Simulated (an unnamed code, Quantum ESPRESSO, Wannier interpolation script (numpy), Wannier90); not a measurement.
# Berry curvature and Hall response of VAu4, part 4 of 4

How large a transverse current does the Berry curvature of VAu4 drive, and how does it follow the filling?

Quantum ESPRESSO and Wannier90; PBE, plane waves, spinors with spin–orbit coupling; Wannier interpolation.

So far. Step 9 (Berry-phase sums): On the meshes from coarse to fine the spin Hall component x:yz at 300 K reads 641, 620 and 643 (hbar/e) S/cm. The last step changes it by about 4 %.

**10. Spin Hall conductivity by postw90**

Level of this step: PBE plane-wave DFT on spinors with spin-orbit coupling, PseudoDojo norm-conserving fully relativistic potentials; Wannier interpolation, rigid bands, intrinsic parts; majority spin along the axis (Wannier90).

postw90 gives one component by its own formula, as a check of size and sign.

w.win reads:

```
(the same file with)
berry = true
berry_task = shc
shc_method = qiao
berry_kmesh = 12 12 12
shc_alpha = 3
shc_beta = 1
shc_gamma = 2
kubo_adpt_smr = false
kubo_smr_fixed_en_width = 0.05
fermi_energy_min = 18.4944
fermi_energy_max = 20.4944
fermi_energy_step = 0.1
```

On the command line:

```bash
OMP_NUM_THREADS=1 mpirun -n 8 postw90.x w > shc.out
```

What it wrote:

```text
[excerpt: banners, tables of k-points and intermediate centres left out]
                                    SYSTEM
                                    ------
                              Lattice Vectors (Ang)
                    a_1    -3.245525   3.245525   2.015028
                    a_2     3.245525  -3.245525   2.015028
                    a_3     3.245525   3.245525  -2.015028
                   Unit Cell Volume:      84.90066  (Ang^3)
                        Reciprocal-Space Vectors (Ang^-1)
                    b_1     0.000000   0.967977   1.559081
                    b_2     0.967977   0.000000   1.559081
                    b_3     0.967977   0.967977   0.000000
 *----------------------------------------------------------------------------*
 |   Site       Fractional Coordinate          Cartesian Coordinate (Ang)     |
 +----------------------------------------------------------------------------+
 | v    1   0.00000   0.00000   0.00000   |    0.00000   0.00000   0.00000    |
 | au   1   0.60342   0.20474   0.80816   |    1.32900   3.91681   0.00000    |
 | au   2   0.39658   0.79526   0.19184   |    1.91652  -0.67128   2.01503    |
 | au   3   0.20474   0.39658   0.60133   |    2.57424   1.32900  -0.00000    |
 | au   4   0.79526   0.60342   0.39867   |    0.67128   1.91652   2.01503    |
 *----------------------------------------------------------------------------*
 *-------------------------------- POSTW90 -----------------------------------*
 |  Number of Wannier Functions               :                90             |
 |  Number of electrons per state             :                 1             |
 |  Scissor shift applied to conduction bands :             0.000             |
 |  Number of valence bands                   :       not defined             |
[... cut ...]
 +----------------------------------------------------------------------------+
 | Completeness relation is fully satisfied [Eq. (B1), PRB 56, 12847 (1997)]  |
 +----------------------------------------------------------------------------+
 |                  b_k Vectors (Ang^-1) and Weights (Ang^2)                  |
 |                  ----------------------------------------                  |
 |            No.         b_k(x)      b_k(y)      b_k(z)        w_b           |
 |            ---        --------------------------------     --------        |
 +----------------------------------------------------------------------------+
 |                           b_k Directions (Ang^-1)                          |
 |                           -----------------------                          |
 |            No.           x           y           z                         |
 |            ---        --------------------------------                     |
 +----------------------------------------------------------------------------+
 Reading restart information from file w.chk :
 written on   at 20:51:30 ... done
 Reading overlaps from w.mmn in get_AA_R
 Reading spin matrices from w.spn in get_SS_R : Created
 Reading spin matrices from w.spn in get_SHC_R : Created
 Reading overlaps from w.mmn in get_SHC_R
 Properties calculated in module  b e r r y
   * Spin Hall Conductivity
     Qiao's SHC (Phys.Rev.B 98.214402)
     Fermi energy scan
 Calculation started
 Interpolation grid: 12 12 12
 Using fixed smearing
       fixed smearing width    0.050 eV
 Output data files related to Spin Hall conductivity:
   * w-shc-fermiscan.dat
 All done: postw90 exiting
[key lines of the parts left out:]
|  Fermi energy     :      21 steps from   18.494 to   20.494 eV             |
```

The component asked for, y:zx, has its spin off the axis of the moments.

T = 0 K, mesh [12, 12, 12]. The spin Hall conductivity, y:zx by shift of the Fermi energy, zero at the Fermi energy typed for the model:

| shift of the Fermi energy (eV) | spin Hall conductivity, y:zx ((hbar/e) S/cm) |
| --- | --- |
| -1.000 | 112 |
| -0.900 | 168 |
| -0.800 | 392 |
| -0.700 | 193 |
| -0.600 | 290 |
| -0.500 | 374 |
| -0.400 | 540 |
| -0.300 | 1114 |
| -0.200 | 1699 |
| -0.100 | 769 |
| 0.000 | 730 |
| 0.100 | 471 |
| 0.200 | 160 |
| 0.300 | 297 |
| 0.400 | 185 |
| 0.500 | 115 |
| 0.600 | -43.5 |
| 0.700 | 114 |
| 0.800 | 38.5 |
| 0.900 | 711 |
| 1.000 | 1103 |

The scan is centred on the Fermi energy typed for the model. At zero temperature and on this coarse mesh it is a rough check: at zero shift it gives 730, and the dense sum at 300 K gave 757 for this component. The two also damp close pairs of states differently (0.05 and 0.02 eV), which matters where spin–orbit splittings are that small.

**11. Size in conductance quanta**

The volume an atom is 16.98 Å³, and its cube root, d = 2.57 Å, serves as a length scale. One conductance quantum over that length gives (e²/h)/d = 3.874×10⁻⁵ S / 2.57×10⁻⁸ cm = 1507 S/cm. The computed -727 S/cm is -0.48 of that. For a sample with a resistivity of 50 μΩ cm (σ = 2×10⁴ S/cm, a value assumed for the example) the Hall angle would be -727/20000 = -3.6 %.

**12. Outcome**

| Item | Value |
| --- | --- |
| state | ferromagnetic |
| anomalous Hall conductivity at 300 K (yz, zx, xy) | -727, -228, 0 S/cm |
| anomalous Nernst conductivity at 300 K (yz, zx, xy) | 3.89, 0.02, 0 A/(m K) |
| spin Hall conductivity x:yz (spin:current,field) at 300 K | 643 (hbar/e) S/cm |
| Wannier functions | 90, miss along the path 5.9 meV r.m.s. near the Fermi energy |

In words: At 300 K the intrinsic Hall conductivity along the spin axis is -727 S/cm. The spin Hall conductivity x:yz is 643 (hbar/e) S/cm, a sizeable value. Within ±1.0 eV this spin Hall component is largest in size, about 807, with the Fermi energy shifted by 0.10 eV; away from zero shift the mesh wasn't checked. A shift of the Fermi energy by ±0.1 eV moves the largest component between -1358 and -263 S/cm, so doping, disorder or another functional can change it much. The Nernst value follows the slope of the Hall curve: the Mott formula on that slope gives 4.1 A/(m K) against 3.9 from the full integral. The curvature on the map reaches about 159 Å². The search found 27 touching points with a Chern number within 0.2 eV of the Fermi energy; their charges sum to -7, so the list is not whole. In the results only the spin Hall component with the spin along the moments is given; where spin–orbit splittings are small, it also hangs on the damping of close pairs (0.02 eV here). Only the intrinsic part is computed; wherever there are carriers, scattering adds side-jump and skew parts of either sign. The typed magnetic state was kept; it was not shown to be the lowest, and a real sample may order otherwise. The cell comes from a database of computed structures and need not be a phase that has been made.

[Logs and program files are shortened in this print: banners, set-up blocks, solver, clock and traceback lines can be left out without a mark of their own.]

[Logs are printed without paths, hosts, clocks, repeated set-up lines and the standing remarks that a program may print on its own settings, such as how far it seeks lower states.]

[Hosts, paths, dates, database ids (printed as entryN), source tags and the programs' standing remarks are cut or masked in the printed files.]

[Where a cell is said to come from a database of computed structures, the database is the Materials Project.]

[Lattice constants of own cells that a recipe calls measured were typed without a cited source.]

[This study's Quantum ESPRESSO runs used version 7.5.]
